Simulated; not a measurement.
# Charge state −1 of Bi_Al in AlN (P6_3mc), part 3 of 3

How does the lattice of AlN (P6_3mc) respond to Bi_Al at charge −1, and which states lie at the filling edge? The model is a cell of 72 host atoms with 1 Al taken out and 1 Bi put in.

Plane-wave PAW DFT, r2SCAN and PBEsol; relaxation and single points of a defect supercell at fixed charge in a uniform background.

So far. Step 3 (Single point on the relaxed structure): Under r2SCAN at the first k-point of a 2×2×2 shifted mesh, the highest filled state is spin up, spread over 8 of 72 atoms, and the lowest empty one, 0.99 eV above it, is spin down, spread over 9 of 72 atoms.

## 5. One more run at this charge

Level of this step: plane-wave PAW DFT, r2SCAN; relaxation of a defect supercell at fixed charge, one choice changed; PAW set soft_1.

The first relaxation is repeated from another random start, with a change in its input.

The input, qm1_M1.try0/input.yaml:

```yaml
crystal:
  lattice:
    - [3.10652185, 3.0e-08, 0.0]
    - [-1.55326095, 2.69032682, 0.0]
    - [0.0, 0.0, 4.97823886]
  atoms:
    - { symbol: Al, position: [0.66666667, 0.33333333, 0.49920333] }
    - { symbol: Al, position: [0.33333333, 0.66666667, 0.99920333] }
    - { symbol: "N", position: [0.66666667, 0.33333333, 0.88079667] }
    - { symbol: "N", position: [0.33333333, 0.66666667, 0.38079667] }
  supercell: [3, 3, 2]
  defects: [{ substitution: { at: 33, symbol: Bi } }]
total_charge: -1
basis:
  ecutwfc: 500
  xc_grid: 2
hamiltonian:
  xc: r2scan
  pseudopotentials: { kind: paw, paw: { folder: soft_1 } }
kpoints:
  mp_grid: { grid: [1, 1, 1], shift: [0.25, 0.25, 0.25] }
magnetization:
  spin_polarized: true
  initial_magnetization: 1
  spin_locking: { lock_magnetization: hard }
scf:
  occupations: { method: fermi_dirac, width: 0.05 }
  max_iter: 100
output:
  forces: true
  charged_corrections:
    epsilon: [4.49, 4.49, 4.72]
    static_epsilon: [8.15, 8.15, 9.65]
    defect_position: [0.444444, 0.555556, 0.499602]
relax:
  f_tol: 0.02
  max_steps: 40
  random_displacement: { amplitude: 0.05, seed: 2098 }
```

Launch:

```sh
dft run input.yaml --threads 4 --pin off --max-ram 7536MiB --backend cpu --events-out ev --progress --plain --runs-dir out
```

Numbers of over 12 decimals in the logs are rounded to 6 here.

What it wrote:

```text
[...]
Crystal: 72 atoms, lattice volume = 748.907 Å³
Basis set: ecut = 500 eV, 18913 PW (Γ), exchange–correlation on 144×144×150 points (8 copies of the dense FFT grid, shifted against one another)
Bands: 223, of which v1, the nominal top of the filled ones, is band 151 counted from 1 (150 counted from 0)
Symmetry: 1 space group operations
k-points: 1
[...]
Starting moments: Σ|m| = 1 μB on 72 of 72 sites
[...]
SCF iter   1: F=—  HF=-45305.216754 eV  |F-HF|=—  |Δ(HF+E_count)|=         —  Δρ=6.67e-2 (↑6.67e-2 ↓6.67e-2)  dr2=1.64e2  dr2_τ=4.94e0  dr2_m=5.62e-3  M=1.000 μB ∫|m|=1.002 μB  β_m=1.20  ethr=3.10e-3  ⟨swp⟩=6.0  Hψ=1978  notcnv=0  defer=40
[...]
SCF iter  16: F=-45269.554776 eV  HF=-45269.554776 eV  |F-HF|=7.79e-9  |Δ(HF+E_count)|=   8.70e-7  Δρ=3.93e-6 (↑3.93e-6 ↓2.67e-6)  dr2=4.05e-7  dr2_τ=1.66e-9  dr2_m=1.39e-8  M=1.000 μB ∫|m|=1.092 μB  ethr=3.95e-10  ⟨swp⟩=3.0  Hψ=975  notcnv=0
SCF 1 converged in 16 iterations: F = -45269.554776 eV  dr2 = 4.05e-7
[...]
relax step   1: F+E_penalty+E_count = -45269.55477629 eV  Δ(F+E_penalty+E_count) = +0.000e0 eV  max|allowed force component| = 1.182e1 eV/Å  Δτ_max = 0.0000 Å  (16 SCF iters, dr2 threshold 1.00e-5 eV, accepted)
[...]
relax step   2: F+E_penalty+E_count = -45276.19099841 eV  Δ(F+E_penalty+E_count) = -6.636e0 eV  max|allowed force component| = 5.599e0 eV/Å  Δτ_max = 0.1948 Å  (11 SCF iters, dr2 threshold 1.00e-4 eV, accepted)
[...]
atom  13  Al     0.00207097     0.00328968    -0.00298850
  [... 20 atoms left out ...]
  atom  34  Bi    -0.00388651     0.00275552     0.00027327
  atom  35  N     -0.00854118     0.00008409    -0.00274808
  [... 1 atom left out ...]
  atom  37  Al     0.00065826     0.00297471     0.00165936
  [... 2 atoms left out ...]
  atom  40  N      0.00385360    -0.00135908     0.00730304
  atom  41  Al     0.00235573    -0.00126739     0.00315455
  [... 1 atom left out ...]
  atom  43  N      0.00403209     0.00027300    -0.00277910
  [... 1 atom left out ...]
  atom  45  Al    -0.00333478    -0.00106221     0.00058712
  [... 27 atoms left out ...]
  max |Σ_I F_I| component: 1.50e-2 eV/Å
[...]
--- Band table (eV) ---
[...]
--- Relaxed structure (13 steps of the walk, 11 accepted, 0 SCFs on fresh bases) ---
  F+E_penalty+E_count = -45280.06245683 eV   max|allowed force component| = 1.125e-2 eV/Å
  atoms:
    - { symbol: Al, position: [0.221206, 0.110248, 0.249272] }
    - { symbol: Al, position: [0.113235, 0.225311, 0.499206] }
    [... 6 atoms left out ...]
    - { symbol: Al, position: [0.219989, 0.444918, 0.235732] }
    [... 1 atom left out ...]
    - { symbol: N, position: [0.191479, 0.434067, 0.420266] }
    [... 1 atom left out ...]
    - { symbol: Al, position: [0.213848, 0.437826, 0.764211] }
    [... 20 atoms left out ...]
    - { symbol: Bi, position: [0.439431, 0.538952, 0.520836] }
    - { symbol: N, position: [0.574607, 0.430599, 0.419806] }
    [... 1 atom left out ...]
    - { symbol: Al, position: [0.557463, 0.437888, 0.765304] }
    [... 2 atoms left out ...]
    - { symbol: N, position: [0.443261, 0.552918, 0.766349] }
    - { symbol: Al, position: [0.556194, 0.780858, 0.237808] }
    [... 1 atom left out ...]
    - { symbol: N, position: [0.571142, 0.813044, 0.419459] }
    [... 1 atom left out ...]
    - { symbol: Al, position: [0.557613, 0.781755, 0.761305] }
    [... 27 atoms left out ...]
[key lines of the parts left out:]
SCF converged after 2 iterations
Magnetization: 1.0000 μB (151.0000 up, 150.0000 down)
Free energy (F): -45280.062457 eV
Fermi energy:    11.313015 (↑ 11.397828, ↓ 10.489469) eV
```

It took 5.6 min on 4 threads of Arm Neoverse V2, shared host; peak memory 2.6 GiB; 22 min of CPU time.

What was changed: wide smearing. The energy stays within 0.1 meV, so this change doesn't matter here.

From the caveats of place-levels on the r2SCAN run of this state at a 2×2×2 shifted mesh, each cut to its opening words:

- charge −1 (1 μB): it parts from the run at its places by a charge that spreads by about 1.8 Å along one vector (1.4 Å or more is wide), by its potential at epsilon [4.49, 4.49, [...]
- charge −1 (1 μB): its displacements don't fall off away from the defect: farther atoms stand 0.034 Å off the host's places
- charge −1 (1 μB): flagged: stability check not made

## 6. Summary of results

```
charge                                                                 : −1
total moment                                                           : 1.00 μB, locked in the input
energy gained in the first finished relaxation of this state as set up : 10.95 eV, from the randomly displaced start
largest displacement from the ideal sites (r2SCAN)                     : 0.76 Å
neighbours of Bi34 (r2SCAN)                                            : N 2.21, N 2.24, N 2.43, N 2.45, Al 2.97, Al 2.99, Al 3.01, Al 3.03 Å
correction by place-levels, image charge and alignment (r2SCAN)        : -0.20 eV
move of Bi34 off its site                                              : 0.25 Å
highest filled state at the first k-point                              : spin up, spread over 8 of 72 atoms
lowest empty state at the first k-point                                : 0.99 eV above it, spin down, spread over 9 of 72 atoms
```

**Reading.** At charge −1 the cell relaxes by 10.95 eV from its start (a figure that depends in part on that start) in its first finished relaxation; after the last one (r2SCAN) atoms stand up to 0.76 Å from the ideal sites; at the first k-point the highest filled state is spread over 8 of 72 atoms and the lowest empty one lies 0.99 eV above it. place-levels (r2SCAN) holds charge −1 at 1 μB, and puts (0/−1) at 4.31 eV above the valence top, with a gap of 4.88 eV. The energy fell by 10.952 eV from the randomly displaced start; against the sites as typed, N40 ends farthest off, by 0.76 Å, once the mean shift is taken out. Under r2SCAN at a 2×2×2 shifted mesh the largest force component on this structure is 0.21 eV/Å, so it isn't at rest in these settings. Against a neutral run at the same places, place-levels reads the difference in charge as wide (1.76 Å where it is widest against the cell, wide from 1.40 Å); the carrier so read can be that of either run. Limits: r2SCAN makes the gap too small and tends to spread out bound carriers; spin–orbit coupling, which can matter with heavy atoms, is left out; force components of up to 0.21 eV/Å remain in a run at the final settings.

[Logs are printed without paths, hosts, clocks, repeated set-up lines and the standing remarks that a program may print on its own settings, such as how far it seeks lower states.]

[Hosts, paths, dates, database ids (printed as entryN), source tags and the programs' standing remarks are cut or masked in the printed files.]

[A defect's name tells the site on which it was built; relaxed atoms can leave that site.]

[For some hosts the program warned that the k-mesh of the response run may be too coarse for force constants and the static dielectric constant; such warnings are not shown here.]
